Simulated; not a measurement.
**C_Si-V_C (0) in a 64-atom cell of SiC (F-43m)**

Aim: the structure, spin and electronic states of C_Si-V_C in SiC (F-43m) with charge 0. The model is a cell of 64 host atoms with 1 site emptied and 1 C put on a site of the host.

Calculated with an electronic-structure code; plane-wave PAW DFT, LDA; relaxation and single points of a defect supercell.

### 1. The starting structure

The cell holds 63 atoms: 31 Si and 32 C. Its edges and angles: a = 8.658 Å, b = 8.658 Å, c = 8.658 Å, α = 90.0°, β = 90.0°, γ = 90.0°. It derives from SiC (space group F-43m). Nearest the centre at fractional (0.438, 0.438, 0.438): C56 at 0.94 Å, C30 at 2.36 Å, C45 at 2.36 Å, C52 at 2.36 Å, Si33 at 2.36 Å, Si11 at 2.36 Å, Si18 at 2.36 Å, Si27 at 3.20 Å.

Known beforehand: the electronic dielectric constant, 7.06, and the static one, 10.43, computed on the host (DFPT, PBEsol, on the r2SCAN cell), and a cell off the functional's own equilibrium shifts the ionic part.

The cell's shortest repeat is 8.7 Å.

### 2. Relaxing the atoms, LDA

Each atom starts 0.05 Å or so off its site in a random direction: a symmetric start keeps its symmetry, and would miss off-centre moves and Jahn–Teller distortions. Forces are taken at the zone centre alone.

Input file q0.relax_smeared/input.yaml:

```yaml
crystal:
  lattice:
    - [8.65794604, 0.0, 0.0]
    - [0.0, 0.0, -8.65794604]
    - [0.0, 8.65794604, 0.0]
  atoms:
    - { symbol: Si, position: [0.0, 0.0, 0.0] }
    - { symbol: Si, position: [0.0, 0.25, 0.25] }
    - { symbol: Si, position: [0.25, 0.0, 0.25] }
    - { symbol: Si, position: [0.25, 0.25, 0.0] }
    - { symbol: C, position: [0.125, 0.125, 0.375] }
    - { symbol: C, position: [0.125, 0.375, 0.125] }
    - { symbol: C, position: [0.375, 0.125, 0.125] }
    - { symbol: Si, position: [0.0, 0.0, 0.5] }
    - { symbol: Si, position: [0.0, 0.25, 0.75] }
    - { symbol: Si, position: [0.25, 0.0, 0.75] }
    - { symbol: Si, position: [0.25, 0.25, 0.5] }
    - { symbol: C, position: [0.125, 0.125, 0.875] }
    - { symbol: C, position: [0.125, 0.375, 0.625] }
    - { symbol: C, position: [0.375, 0.125, 0.625] }
    - { symbol: C, position: [0.375, 0.375, 0.875] }
    - { symbol: Si, position: [0.0, 0.5, 0.0] }
    - { symbol: Si, position: [0.0, 0.75, 0.25] }
    - { symbol: Si, position: [0.25, 0.5, 0.25] }
    - { symbol: Si, position: [0.25, 0.75, 0.0] }
    - { symbol: C, position: [0.125, 0.625, 0.375] }
    - { symbol: C, position: [0.125, 0.875, 0.125] }
    - { symbol: C, position: [0.375, 0.625, 0.125] }
    - { symbol: C, position: [0.375, 0.875, 0.375] }
    - { symbol: Si, position: [0.0, 0.5, 0.5] }
    - { symbol: Si, position: [0.0, 0.75, 0.75] }
    - { symbol: Si, position: [0.25, 0.5, 0.75] }
    - { symbol: Si, position: [0.25, 0.75, 0.5] }
    - { symbol: C, position: [0.125, 0.625, 0.875] }
    - { symbol: C, position: [0.125, 0.875, 0.625] }
    - { symbol: C, position: [0.375, 0.625, 0.625] }
    - { symbol: C, position: [0.375, 0.875, 0.875] }
    - { symbol: Si, position: [0.5, 0.0, 0.0] }
    - { symbol: Si, position: [0.5, 0.25, 0.25] }
    - { symbol: Si, position: [0.75, 0.0, 0.25] }
    - { symbol: Si, position: [0.75, 0.25, 0.0] }
    - { symbol: C, position: [0.625, 0.125, 0.375] }
    - { symbol: C, position: [0.625, 0.375, 0.125] }
    - { symbol: C, position: [0.875, 0.125, 0.125] }
    - { symbol: C, position: [0.875, 0.375, 0.375] }
    - { symbol: Si, position: [0.5, 0.0, 0.5] }
    - { symbol: Si, position: [0.5, 0.25, 0.75] }
    - { symbol: Si, position: [0.75, 0.0, 0.75] }
    - { symbol: Si, position: [0.75, 0.25, 0.5] }
    - { symbol: C, position: [0.625, 0.125, 0.875] }
    - { symbol: C, position: [0.625, 0.375, 0.625] }
    - { symbol: C, position: [0.875, 0.125, 0.625] }
    - { symbol: C, position: [0.875, 0.375, 0.875] }
    - { symbol: Si, position: [0.5, 0.5, 0.0] }
    - { symbol: Si, position: [0.5, 0.75, 0.25] }
    - { symbol: Si, position: [0.75, 0.5, 0.25] }
    - { symbol: Si, position: [0.75, 0.75, 0.0] }
    - { symbol: C, position: [0.625, 0.625, 0.375] }
    - { symbol: C, position: [0.625, 0.875, 0.125] }
    - { symbol: C, position: [0.875, 0.625, 0.125] }
    - { symbol: C, position: [0.875, 0.875, 0.375] }
    - { symbol: C, position: [0.5, 0.5, 0.5] }
    - { symbol: Si, position: [0.5, 0.75, 0.75] }
    - { symbol: Si, position: [0.75, 0.5, 0.75] }
    - { symbol: Si, position: [0.75, 0.75, 0.5] }
    - { symbol: C, position: [0.625, 0.625, 0.875] }
    - { symbol: C, position: [0.625, 0.875, 0.625] }
    - { symbol: C, position: [0.875, 0.625, 0.625] }
    - { symbol: C, position: [0.875, 0.875, 0.875] }
  host:
    repeats: [2, 2, 2]
    atoms:
      - { symbol: Si, position: [0.0, 0.0, 0.0] }
      - { symbol: Si, position: [0.0, 0.5, 0.5] }
      # ... 6 more atoms of the perfect host
basis:
  ecutwfc: 420
  xc_grid: 2
hamiltonian:
  xc: lda
kpoints:
  mp_grid: { grid: [1, 1, 1] }
scf:
  occupations: { method: fermi_dirac, width: 0.01 }
  max_iter: 60
output:
  forces: true
  charged_corrections:
    epsilon: 7.06
    static_epsilon: 10.43
    defect_position: [0.4375, 0.4375, 0.4375]
relax:
  f_tol: 0.01
  max_steps: 80
  random_displacement: { amplitude: 0.05, seed: 5950 }
checkpoint:
  write: "../q0.relax_smeared.run"
  compress: false
  write_wavefunctions: true
  write_every: 100000
```

On the command line:

```sh
$ dft run input.yaml --threads 4 --pin off --max-ram 9420MiB --backend cpu --events-out ev --progress --plain --runs-dir out
```

Numbers of over 12 decimals in the logs are rounded to 6 here.

The log of the run:

```text
[... repeated set-up lines and file paths are left out, and long positions are rounded to six places ...]
Engine: dft, aarch64-unknown-linux-gnu
Pseudopotentials: kind: paw
Pseudopotential: Si, paw, valence charge 4, recommended cutoff 420 eV (normal), Si.paw
Pseudopotential: C, paw, valence charge 4, recommended cutoff 420 eV (normal), C.paw
Functional definition: SPW92
  exchange = slater_x
  correlation = pw_c
Crystal: 63 atoms, lattice volume = 649.000 Å³
Basis set: ecut = 420 eV, 12797 PW (Γ), exchange–correlation on 120×120×120 points (8 copies of the dense FFT grid, shifted against one another)
Bands: 189, of which v1, the nominal top of the filled ones, is band 126 counted from 1 (125 counted from 0)
Symmetry: 1 space group operations
k-points: 1
Non-local potential: Si, projectors of the file, l = 0: 2, l = 1: 2, l = 2: 2
Non-local potential: C, projectors of the file, l = 0: 2, l = 1: 2, l = 2: 1
PAW form: soft (Blöchl's): semilocal exchange-correlation on the pseudo side does not see the compensation charge
PAW frozen core: Si, regenerated for the run's functional, and the local potential with it (the file was generated under x = pbe(κ = 0.804, μ = 0.219515), c = pbe(β = 0.066725))
PAW frozen core: C, regenerated for the run's functional, and the local potential with it (the file was generated under x = pbe(κ = 0.804, μ = 0.219515), c = pbe(β = 0.066725))
PAW one-centre angular grid: Si, 110 points (default); XC on 64 Gauss nodes
PAW one-centre angular grid: C, 110 points (default); XC on 64 Gauss nodes
Initial density: superposition of atomic densities (neutral atoms: chi_scale 0, normalization atom), corrected by the library's trained network
Initial wavefunctions: pseudopotential atomic-orbital guess
Functional: x = slater, c = lda
SCF iter   1: F=—  HF=-26648.069328 eV  |F-HF|=—  |Δ(HF+E_count)|=         —  Δρ=1.47e-2  dr2=4.18e0  ethr=1.77e-3  ⟨swp⟩=5.0  Hψ=784  notcnv=0  defer=52
preconditioner: auto → Resta (q_TF=auto, 2.330 Å⁻¹)  ε∞=4.9  [insulator: Δε(μ)=0.079 eV  Ē_g=11.690 eV  σ=0.010 eV  W_gap=0.96  n_scr=146 (ndim 8)  ℏωp=23.1 eV  f_vac=0.000  D(μ)=7.24/eV (n_scr^D=26)  ε∞_Penn≈4.9]
SCF iter   2: F=—  HF=-26648.056856 eV  |F-HF|=—  |Δ(HF+E_count)|=   1.25e-2  Δρ=1.54e-2  dr2=2.40e0  ethr=1.66e-3  ⟨swp⟩=2.0  Hψ=225  notcnv=0  defer=52
SCF iter   3: F=—  HF=-26647.798414 eV  |F-HF|=—  |Δ(HF+E_count)|=   2.58e-1  Δρ=1.01e-2  dr2=1.07e0  ethr=9.54e-4  ⟨swp⟩=2.0  Hψ=148  notcnv=0  defer=52
SCF iter   4: F=—  HF=-26647.953550 eV  |F-HF|=—  |Δ(HF+E_count)|=   1.55e-1  Δρ=1.55e-2  dr2=3.91e0  ethr=4.26e-4  ⟨swp⟩=2.0  Hψ=222  notcnv=0  defer=52  recentre
SCF iter   5: F=—  HF=-26647.756754 eV  |F-HF|=—  |Δ(HF+E_count)|=   1.97e-1  Δρ=1.19e-2  dr2=2.00e0  ethr=4.26e-4  ⟨swp⟩=2.0  Hψ=136  notcnv=0  defer=52
SCF iter   6: F=—  HF=-26647.743884 eV  |F-HF|=—  |Δ(HF+E_count)|=   1.29e-2  Δρ=7.21e-3  dr2=7.50e-1  ethr=4.26e-4  ⟨swp⟩=2.0  Hψ=133  notcnv=0  defer=52
SCF iter   7: F=—  HF=-26647.745589 eV  |F-HF|=—  |Δ(HF+E_count)|=   1.70e-3  Δρ=7.32e-3  dr2=7.72e-1  ethr=2.98e-4  ⟨swp⟩=1.0  Hψ=218  notcnv=0  defer=52
SCF iter   8: F=—  HF=-26647.732031 eV  |F-HF|=—  |Δ(HF+E_count)|=   1.36e-2  Δρ=5.80e-3  dr2=4.89e-1  ethr=2.98e-4  ⟨swp⟩=1.0  Hψ=137  notcnv=0  defer=52
SCF iter   9: F=—  HF=-26647.720865 eV  |F-HF|=—  |Δ(HF+E_count)|=   1.12e-2  Δρ=2.10e-3  dr2=6.46e-2  ethr=1.94e-4  ⟨swp⟩=1.0  Hψ=137  notcnv=0  defer=52
SCF iter  10: F=—  HF=-26647.719646 eV  |F-HF|=—  |Δ(HF+E_count)|=   1.22e-3  Δρ=4.70e-4  dr2=3.02e-3  ethr=2.56e-5  ⟨swp⟩=1.0  Hψ=137  notcnv=0  defer=52
SCF iter  11: F=—  HF=-26647.720947 eV  |F-HF|=—  |Δ(HF+E_count)|=   1.30e-3  Δρ=2.48e-3  dr2=8.90e-2  ethr=1.20e-6  ⟨swp⟩=2.0  Hψ=138  notcnv=0  defer=52
SCF iter  12: F=—  HF=-26647.719739 eV  |F-HF|=—  |Δ(HF+E_count)|=   1.21e-3  Δρ=1.06e-3  dr2=1.65e-2  ethr=1.20e-6  ⟨swp⟩=2.0  Hψ=159  notcnv=0  defer=52
SCF iter  13: F=—  HF=-26647.719478 eV  |F-HF|=—  |Δ(HF+E_count)|=   2.61e-4  Δρ=2.48e-5  dr2=5.79e-6  ethr=1.20e-6  ⟨swp⟩=1.0  Hψ=137  notcnv=0  defer=52
SCF iter  14: F=—  HF=-26647.719374 eV  |F-HF|=—  |Δ(HF+E_count)|=   1.04e-4  Δρ=2.66e-5  dr2=9.43e-6  ethr=9.92e-10  ⟨swp⟩=4.0  Hψ=541  notcnv=0
SCF iter  15: F=—  HF=-26647.719374 eV  |F-HF|=—  |Δ(HF+E_count)|=   1.32e-7  Δρ=1.65e-5  dr2=4.08e-6  ethr=2.30e-9  ⟨swp⟩=1.0  Hψ=137  notcnv=0  defer=52
SCF iter  16: F=-26647.719374 eV  HF=-26647.719374 eV  |F-HF|=5.08e-7  |Δ(HF+E_count)|=   5.45e-8  Δρ=6.31e-6  dr2=5.93e-7  ethr=9.92e-10  ⟨swp⟩=2.0  Hψ=312  notcnv=0
SCF 1 converged in 16 iterations: F = -26647.719374 eV  dr2 = 5.93e-7
  greatest PAW one-centre occupation: 0.648 electrons in one spin orbital (limit 2), on the C atom at site 19 (counted from 0), in its partial waves of l = 0
relax step   1: F+E_penalty+E_count = -26647.71937360 eV  Δ(F+E_penalty+E_count) = +0.000e0 eV  max|allowed force component| = 2.081e0 eV/Å  Δτ_max = 0.0000 Å  (16 SCF iters, dr2 threshold 2.50e-6 eV, accepted)
[... the SCF cycles and remarks between the steps are left out from here to the last step ...]
relax step   2: F+E_penalty+E_count = -26650.31637995 eV  Δ(F+E_penalty+E_count) = -2.597e0 eV  max|allowed force component| = 1.948e0 eV/Å  Δτ_max = 0.1999 Å  (8 SCF iters, dr2 threshold 1.00e-4 eV, accepted)
relax step   3: F+E_penalty+E_count = -26652.13616960 eV  Δ(F+E_penalty+E_count) = -1.820e0 eV  max|allowed force component| = 1.129e0 eV/Å  Δτ_max = 0.1956 Å  (6 SCF iters, dr2 threshold 1.00e-4 eV, accepted)
relax step   4: F+E_penalty+E_count = -26652.44717713 eV  Δ(F+E_penalty+E_count) = -3.110e-1 eV  max|allowed force component| = 2.856e-1 eV/Å  Δτ_max = 0.2000 Å  (6 SCF iters, dr2 threshold 1.00e-4 eV, accepted)
relax step   5: F+E_penalty+E_count = -26652.48240333 eV  Δ(F+E_penalty+E_count) = -3.523e-2 eV  max|allowed force component| = 1.072e-1 eV/Å  Δτ_max = 0.0458 Å  (6 SCF iters, dr2 threshold 5.22e-6 eV, accepted)
relax step   6: F+E_penalty+E_count = -26652.48462594 eV  Δ(F+E_penalty+E_count) = -2.223e-3 eV  max|allowed force component| = 5.777e-2 eV/Å  Δτ_max = 0.0154 Å  (6 SCF iters, dr2 threshold 7.36e-7 eV, accepted)
relax step   7: F+E_penalty+E_count = -26652.48578544 eV  Δ(F+E_penalty+E_count) = -1.159e-3 eV  max|allowed force component| = 9.430e-3 eV/Å  Δτ_max = 0.0110 Å  (6 SCF iters, dr2 threshold 4.71e-7 eV, accepted)
iter 1 solved again at ethr=1.00e-12 eV; its pass at ethr=3.10e-3 eV (dr2=1.18e-9 eV) is discarded
SCF iter   1: F=—  HF=-26652.485785 eV  |F-HF|=—  |Δ(HF+E_count)|=         —  Δρ=3.54e-7  dr2=1.18e-9  ethr=1.00e-12  ⟨swp⟩=2.0  Hψ=613  notcnv=0  defer=57
iter 2 did not close the SCF: its close was put off for the readings that it lacked (scf_convergence_deferred on its scf_iter line)
SCF iter   2: F=-26652.485785 eV  HF=-26652.485785 eV  |F-HF|=1.46e-10  |Δ(HF+E_count)|=  1.67e-10  Δρ=1.90e-7  dr2=3.89e-10  ethr=1.00e-12  ⟨swp⟩=1.0  Hψ=132  notcnv=0  defer=57
iter 3 did not close the SCF: its close was put off for the readings that it lacked (scf_convergence_deferred on its scf_iter line)
SCF iter   3: F=-26652.485785 eV  HF=-26652.485785 eV  |F-HF|=7.28e-12  |Δ(HF+E_count)|=  5.09e-11  Δρ=4.51e-8  dr2=2.73e-11  ethr=1.00e-12  ⟨swp⟩=1.0  Hψ=132  notcnv=0  defer=57
iter 4 did not close the SCF: its close was put off for the readings that it lacked (scf_convergence_deferred on its scf_iter line)
SCF iter   4: F=-26652.485785 eV  HF=-26652.485785 eV  |F-HF|=7.28e-12  |Δ(HF+E_count)|=    0.00e0  Δρ=9.26e-9  dr2=5.80e-13  ethr=1.00e-12  ⟨swp⟩=1.0  Hψ=132  notcnv=0  defer=57
iter 5 did not close the SCF: its close was put off for the readings that it lacked (scf_convergence_deferred on its scf_iter line)
SCF iter   5: F=-26652.485785 eV  HF=-26652.485785 eV  |F-HF|=1.09e-11  |Δ(HF+E_count)|=  3.64e-12  Δρ=3.89e-9  dr2=1.20e-13  ethr=1.00e-12  ⟨swp⟩=1.0  Hψ=132  notcnv=0  defer=57
SCF iter   6: F=-26652.485785 eV  HF=-26652.485785 eV  |F-HF|=7.28e-12  |Δ(HF+E_count)|=  3.64e-12  Δρ=1.82e-9  dr2=3.23e-14  ethr=1.00e-12  ⟨swp⟩=1.0  Hψ=325  notcnv=0
SCF 8 converged in 6 iterations: F = -26652.485785 eV  dr2 = 3.23e-14
relax step   8: F+E_penalty+E_count = -26652.48578544 eV  Δ(F+E_penalty+E_count) = -3.929e-10 eV  max|allowed force component| = 9.434e-3 eV/Å  Δτ_max = 0.0000 Å  (6 SCF iters, accepted)
NSCF: frozen V_eff on 1 k-points
the band table was solved once a step of the walk had ended and its energy, with any forces and stress, was formed, with the checks that follow a solve (989 applications of the Hamiltonian). They found nothing against the state; [...]
SCF converged after 6 iterations
Free energy (F): -26652.485785 eV
Harris-Foulkes:  -26652.485785 eV  (|F-HF|=7.28e-12)
Internal energy: -26652.485781 eV  (E = F + TS)
E sigma→0 (E₀):  -26652.485783 eV
Entropy (-TS):   -0.000004 eV (-0.000 meV/atom)
Fermi energy:    10.558790 eV
--- Per-component energies (eV) ---
  E_band       = 842.530237
  E_kinetic    = 4316.066112
  E_local      = -3600.356089  (includes V_loc(G=0)·N_el)
  E_nonlocal   = 1697.914418
  E_hartree    = 1107.227414
  E_xc         = -3294.380782
  E_vxc        = -3450.936257  (∫ρ·V_xc dr)
  E_paw        = -18010.775362  (= ΣΔE_a)
  E_vpaw       = -334.613260  (= ΣTr[D̂ρ^β])
  E_aug_tail   = 0.000486  (compensation charges beyond the density's cutoff)
  E_ewald      = -8872.806871
  E_core_change = 4.624893  (= ΣΔE_core)
  E_smearing   = -0.000004  (= −TS)
  E_closure    = 0.000000  (closes the sum)
  Σ components = -26652.485785   (vs F -26652.485785, Δ=0.00e0)
--- Forces (eV/Å), atoms counted from 1 ---
  atom   1  Si    -0.00025564     0.00075218     0.00095983
  atom   2  Si    -0.00690585    -0.00072601    -0.00220582
  [... 8 atoms left out ...]
  atom  11  Si     0.00393596    -0.00639201    -0.00361346
  [... 2 atoms left out ...]
  atom  14  C      0.00527883     0.00612389     0.00451787
  [... 3 atoms left out ...]
  atom  18  Si     0.00643561    -0.00004358     0.00765464
  [... 11 atoms left out ...]
  atom  30  C     -0.00421234    -0.00197040     0.00293295
  [... 2 atoms left out ...]
  atom  33  Si    -0.00943386     0.00025819    -0.00616401
  [... 2 atoms left out ...]
  atom  36  C      0.00556347     0.00304685     0.00532068
  [... 4 atoms left out ...]
  atom  41  Si    -0.00339645     0.00363134    -0.00121006
  [... 3 atoms left out ...]
  atom  45  C     -0.00272668    -0.00250009     0.00308874
  [... 6 atoms left out ...]
  atom  52  C     -0.00326035    -0.00705768     0.00449766
  [... 3 atoms left out ...]
  atom  56  C      0.00272471     0.00232503    -0.00389156
  [... 7 atoms left out ...]
  max |Σ_I F_I| component: 4.41e-8 eV/Å
--- Band table (eV) ---
  k-point 0: bands = ["-6.3782", "-5.5020", "-4.5783", "-4.5780", [... 181 left out ...] "18.0114", "18.0589", "18.0711", "18.0721"]
--- Relaxed structure (8 steps of the walk, 8 accepted, 0 SCFs on fresh bases) ---
  F+E_penalty+E_count = -26652.48578544 eV   max|allowed force component| = 9.434e-3 eV/Å
  atoms:
    - { symbol: Si, position: [-0.000180, -0.000548, -5.85217960602373e-5] }
    - { symbol: Si, position: [-0.003368, 0.247499, 0.248011] }
    [... 8 atoms left out ...]
    - { symbol: Si, position: [0.244328, 0.243974, 0.496625] }
    [... 2 atoms left out ...]
    - { symbol: C, position: [0.374478, 0.127498, 0.620928] }
    [... 3 atoms left out ...]
    - { symbol: Si, position: [0.244263, 0.496205, 0.244457] }
    [... 11 atoms left out ...]
    - { symbol: C, position: [0.396011, 0.613908, 0.614392] }
    [... 2 atoms left out ...]
    - { symbol: Si, position: [0.496625, 0.243879, 0.244424] }
    [... 2 atoms left out ...]
    - { symbol: C, position: [0.620852, 0.127470, 0.374633] }
    [... 4 atoms left out ...]
    - { symbol: Si, position: [0.499319, 0.255654, 0.743954] }
    [... 3 atoms left out ...]
    - { symbol: C, position: [0.614280, 0.395625, 0.614387] }
    [... 6 atoms left out ...]
    - { symbol: C, position: [0.614289, 0.613900, 0.396130] }
    [... 3 atoms left out ...]
    - { symbol: C, position: [0.539872, 0.539488, 0.539988] }
    [... 7 atoms left out ...]
```

Elapsed: 21 s, on 4 threads of Arm Neoverse V1, shared host; peak memory 0.66 GiB.

Relaxation path:

```tsv
step	energy less that of the first step (eV)	largest force component (eV/Å)
1	0.0000	2.0807
2	-2.5970	1.9485
3	-4.4168	1.1286
4	-4.7278	0.2856
5	-4.7630	0.1072
6	-4.7653	0.0578
7	-4.7664	0.0094
8	-4.7664	0.0094
```

The atoms that moved most (Å, from the sites as typed, ahead of the random displacement, the mean shift of all atoms taken out):

```tsv
atom	dx	dy	dz	length
C56	0.346	0.346	-0.346	0.600
C30	0.183	-0.092	0.092	0.224
C52	-0.092	0.183	0.092	0.224
C45	-0.092	-0.092	-0.183	0.224
Si41	-0.005	-0.052	-0.053	0.075
Si49	-0.005	0.053	0.052	0.075
Si26	0.053	-0.052	0.005	0.075
Si27	0.053	-0.004	0.052	0.075
```

The largest force component ends at 0.0094 eV/Å, within the tolerance of 0.01 eV/Å. The energy fell by 4.77 eV, counted from the randomly displaced start.

The atoms nearest to the centre after the run:

```tsv
atom	distance (Å)
C56	1.534
C52	2.192
C30	2.193
C45	2.195
Si18	2.419
Si33	2.422
Si11	2.422
Si49	3.126
Si27	3.127
Si50	3.128
Si26	3.129
Si43	3.131
Si41	3.131
C22	3.160
C20	3.161
C37	3.163
```

Among the atoms that came to bonding distance: C30–C56 1.54 Å (from 1.87); C45–C56 1.54 Å (from 1.87); C52–C56 1.54 Å (from 1.87).

(Continued in part 2 of 2.)

[Logs are printed without paths, hosts, clocks, repeated set-up lines and the standing remarks that a program may print on its own settings, such as how far it seeks lower states.]

[Hosts, paths, dates, database ids (printed as entryN), source tags and the programs' standing remarks are cut or masked in the printed files.]

[A defect's name tells the site on which it was built; relaxed atoms can leave that site.]

[For some hosts the program warned that the k-mesh of the response run may be too coarse for force constants and the static dielectric constant; such warnings are not shown here.]
